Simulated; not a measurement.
# MgSe (model structure): convergence and level of theory in optics, part 2 of 2

Aim: to see which settings the spectrum of MgSe (model structure) depends on, and what each costs. The cell was made here by substitution or stacking, whether or not such a phase is known.

DFT, PBE, plane-wave PAW, default files, scalar-relativistic, independent-particle optical response without local fields.

So far. Step 4 (Spin-orbit coupling): The static polarisability stays at 1.78 Å, the least direct gap goes from 3.62 to 3.50 eV, the onset goes from 3.62 to 3.50 eV and the strongest peak goes from 5.55 to 5.51 eV, at 8.9 times the base run's time. Step 5 (Scissors of 0.8 eV): The static polarisability goes from 1.78 to 1.57 Å, the least direct gap goes from 3.62 to 4.42 eV, the onset goes from 3.62 to 4.42 eV and the strongest peak goes from 5.55 to 6.35 eV, at about the same cost.

## 7. Biaxial strain, x +2.0 %, y +2.0 %

Deforming the cell changes overlaps and with them gaps and oscillator strengths.

The input, input.yaml:

```yaml
crystal:
  lattice:
    - [4.611215762, 0.0, 0.0]
    - [0.0, 4.611215762, 0.0]
    - [0.0, 0.0, 17.65]
  atoms:
    - { symbol: Se, position: [0.0, 0.0, 0.4248437675] }
    - { symbol: Se, position: [0.5, 0.5, 0.5751562325] }
    - { symbol: Mg, position: [0.0, 0.5, 0.5] }
    - { symbol: Mg, position: [0.5, 0.0, 0.5] }
kpoints:
  mp_grid: { grid: [6, 6, 1] }
scf:
  occupations: { method: fixed }
hamiltonian:
  xc: pbe
  pseudopotentials: { kind: paw }
output:
  optics:
    e_range: [0, 12]
    de: 0.05
    sigma: 0.1
    nscf_kmesh: { grid: [10, 10, 1] }
    bands: { spectra_wanted_up_to: 12 }
```

On the command line:

```
$ dft run input.yaml --threads 4 --pin off --max-ram 8192MiB --backend cpu --events-out ev --progress --plain --runs-dir out
```

Numbers of over 12 decimals in the logs are rounded to 6 here.

Log:

```text
[...]
Crystal: 4 atoms, lattice volume = 375.297 Å³
Basis set: ecut = 420 eV, 7371 PW (Γ)
Bands: 32, of which v1, the nominal top of the filled ones, is band 26 counted from 1 (25 counted from 0)
[...]
k-points: 10 of 36
[...]
SCF 1 converged in 9 iterations: F = -14790.205421 eV  dr2 = 9.28e-12
[...]
SCF converged after 9 iterations
Free energy (F): -14790.205421 eV
[...]
Fermi energy:    -3.526679 eV
[...]
(head of the table of spectra)
# eps_inf(xx yy zz) = 2.277870 2.277870 2.017658
# eps_inf_bands = all
# eps_inf_summed_bands(xx yy zz) = 2.260467 2.260467 1.998886
# eps_inf_completed(xx yy zz) = 2.277870 2.277870 2.017658
# k_sum = mesh_cells
# eps2_relative_error = 0.0017
# eps_inf_relative_error = 0.0040
# f_sum_n_eff(xx yy zz) = 15.996137 15.996137 15.773338 of n_electrons = 52.000000
# f_sum_n_eff_momentum_only(xx yy zz) = 15.582232 15.582232 15.368157
# n_bands = 70
# n_bands_set_by = photon_energy
# valid_up_to_ev = 16.309607
# evaluated_top_ev = 92.600000
# all_electron_strengths = true
# band_completion = completed
# lanczos_steps = 9
# wanted_up_to_ev = 12.000000
# change_inside_cells = 0.0015 (estimated)
```

Wall time 19 s (4 threads of Intel Xeon Platinum 8488C (Sapphire Rapids), shared host); peak memory 1.4 GiB; 72 s of CPU time.

Numbers from this step:

- static polarisability along x: 1.795 Å
- onset (0.5 % absorbance, or the direct gap if higher): 3.482 eV
- strongest absorbance peak: 5.372 eV
- peak absorbance: 21.50 %
- least direct gap on the mesh: 3.482 eV
- bands summed: 70
- spectra valid up to: 16.31 eV
- program's estimate of the k-sum error in Im epsilon: 0.17 %
- electrons in the f-sum: 16.00

The atoms keep their fractional positions in the strained cell; they aren't relaxed.

The runs together. Table of absorbance of the free sheet by photon energy; read off at these points:

```tsv
photon energy (eV)	base run (%)	biaxial strain, x +2.0 %, y +2.0 % (%)
3.00	0	0
3.50	0.111	1.65
4.00	2.66	2.95
4.50	5.89	6.15
5.00	6.93	10.1
5.35	19.5	21.4
5.50	20.5	17.7
6.00	10.3	9.18
6.50	13.5	11.9
6.90	15.2	14.5
7.00	15.3	14.3
7.50	14.8	13.2
8.00	8.23	7.19
8.50	4.81	3.51
9.00	2.59	2.31
9.50	2.15	1.77
10.00	2.28	2.44
10.50	1.94	2.21
11.00	2.06	1.91
11.50	2.10	2.30
12.00	2.04	2.29
```

The static polarisability goes from 1.78 to 1.79 Å, the least direct gap goes from 3.62 to 3.48 eV, the onset goes from 3.62 to 3.48 eV and the strongest peak goes from 5.55 to 5.37 eV, at about the same cost.

## 8. Line width, 0.2 eV

The broadening is typed; it stands in for lifetimes and for the finite mesh, and it sets peak heights.

input.yaml, as its differences from that of step 7:

```diff
@@ -2,4 +2,4 @@
   lattice:
-    - [4.611215762, 0.0, 0.0]
-    - [0.0, 4.611215762, 0.0]
+    - [4.5207997666, 0.0, 0.0]
+    - [0.0, 4.5207997666, 0.0]
     - [0.0, 0.0, 17.65]
@@ -21,3 +21,3 @@
     de: 0.05
-    sigma: 0.1
+    sigma: 0.2
     nscf_kmesh: { grid: [10, 10, 1] }
```

Log:

```text
[...]
Crystal: 4 atoms, lattice volume = 360.724 Å³
Basis set: ecut = 420 eV, 7059 PW (Γ)
Bands: 32, of which v1, the nominal top of the filled ones, is band 26 counted from 1 (25 counted from 0)
[...]
k-points: 10 of 36
[...]
SCF 1 converged in 9 iterations: F = -14790.234374 eV  dr2 = 7.90e-12
[...]
SCF converged after 9 iterations
Free energy (F): -14790.234374 eV
[...]
Fermi energy:    -3.464963 eV
[...]
(head of the table of spectra)
# eps_inf(xx yy zz) = 2.265660 2.265660 2.023867
# eps_inf_bands = all
# eps_inf_summed_bands(xx yy zz) = 2.248665 2.248665 2.005802
# eps_inf_completed(xx yy zz) = 2.265660 2.265660 2.023867
# k_sum = mesh_cells
# eps2_relative_error = 0.0008
# eps_inf_relative_error = 0.0041
# f_sum_n_eff(xx yy zz) = 16.150309 16.150309 15.947616 of n_electrons = 52.000000
# f_sum_n_eff_momentum_only(xx yy zz) = 15.681301 15.681301 15.486887
# n_bands = 71
# n_bands_set_by = photon_energy
# valid_up_to_ev = 16.576067
# evaluated_top_ev = 93.650000
# all_electron_strengths = true
# band_completion = completed
# lanczos_steps = 8
# wanted_up_to_ev = 12.000000
# change_inside_cells = 0.0012 (estimated)
```

Elapsed: 18 s, on 4 threads; peak memory 1.4 GiB; 69 s of CPU time.

Numbers from this step:

```
static polarisability along x                         : 1.778 Å
onset (0.5 % absorbance, or the direct gap if higher) : 3.622 eV
strongest absorbance peak                             : 5.502 eV
peak absorbance                                       : 19.61 %
least direct gap on the mesh                          : 3.622 eV
bands summed                                          : 71
spectra valid up to                                   : 16.58 eV
program's estimate of the k-sum error in Im epsilon   : 0.08 %
electrons in the f-sum                                : 16.15
```

The runs together. Absorbance of the free sheet against photon energy; read off at these points:

```tsv
photon energy (eV)	base run (%)	line width, 0.2 eV (%)
3.0	0	0
3.5	0.111	0.504
4.0	2.66	2.76
4.5	5.89	5.64
5.0	6.93	7.75
5.5	20.5	19.6
6.0	10.3	10.8
6.5	13.5	12.9
7.0	15.3	15.0
7.5	14.8	14.2
8.0	8.23	8.50
8.5	4.81	4.83
9.0	2.59	2.60
9.5	2.15	2.16
10.0	2.28	2.27
10.5	1.94	2.11
11.0	2.06	2.15
11.5	2.10	2.01
12.0	2.04	2.16
```

The static polarisability stays at 1.78 Å, the least direct gap stays at 3.62 eV, the onset stays at 3.62 eV and the strongest peak goes from 5.55 to 5.50 eV, at about the same cost.

## 9. Cost and result

Missteps, static runs and runs along another axis are left out of this table.

Times are for 4 threads of Intel Xeon Platinum 8488C (Sapphire Rapids), shared host. The runs compared:

```tsv
no.	run	static polarisability along x (Å)	onset (0.5 % absorbance, or the direct gap if higher) (eV)	strongest absorbance peak (eV)	time	memory (GiB)
1	spectrum	1.777	3.622	5.555	19 s	1.4
2	spin-orbit coupling	1.780	3.503	5.508	2.8 min	3.0
3	scissors of 0.8 eV	1.569	4.422	6.354	18 s	1.4
4	biaxial strain, x +2.0 %, y +2.0 %	1.795	3.482	5.372	19 s	1.4
5	line width, 0.2 eV	1.778	3.622	5.502	18 s	1.4
```

## 10. Results

```yaml
static_polarisability_along_x: 1.78 Å
onset_0p5_absorbance_or_the_direct_gap_if_higher: 3.62 eV
strongest_absorbance_peak: 5.55 eV
peak_absorbance: 21.1 %
```

In words: The static polarisability, missteps apart, moves most in “scissors of 0.8 eV” (-12 %) and “biaxial strain, x +2.0 %, y +2.0 %” (+1 %). It changes by under 1 % in “spin-orbit coupling” and “line width, 0.2 eV”. Lines 0.1 eV wide carry a tail of absorption under the direct gap, past the threshold already at 3.56 eV. Across the runs of step 9 the static polarisability along x runs from 1.57 Å (scissors of 0.8 eV) to 1.79 Å (biaxial strain, x +2.0 %, y +2.0 %), while the wall time spans a factor of 9.3. Excitons and phonon-assisted transitions are missing, and so are local fields; PBE gaps are as a rule too small, which pulls the onset down and the polarisability up. In the base run ε includes the program's bounded estimate of what the bands above those summed add. In the base run the cell is 17.6 Å high, and the in-plane polarisability is (ε − 1) times that height over 4π; a run in another cell uses its own height.

[Logs are printed without paths, hosts, clocks, repeated set-up lines and the standing remarks that a program may print on its own settings, such as how far it seeks lower states.]

[Hosts, paths, dates, database ids (printed as entryN), source tags and the programs' standing remarks are cut or masked in the printed files.]
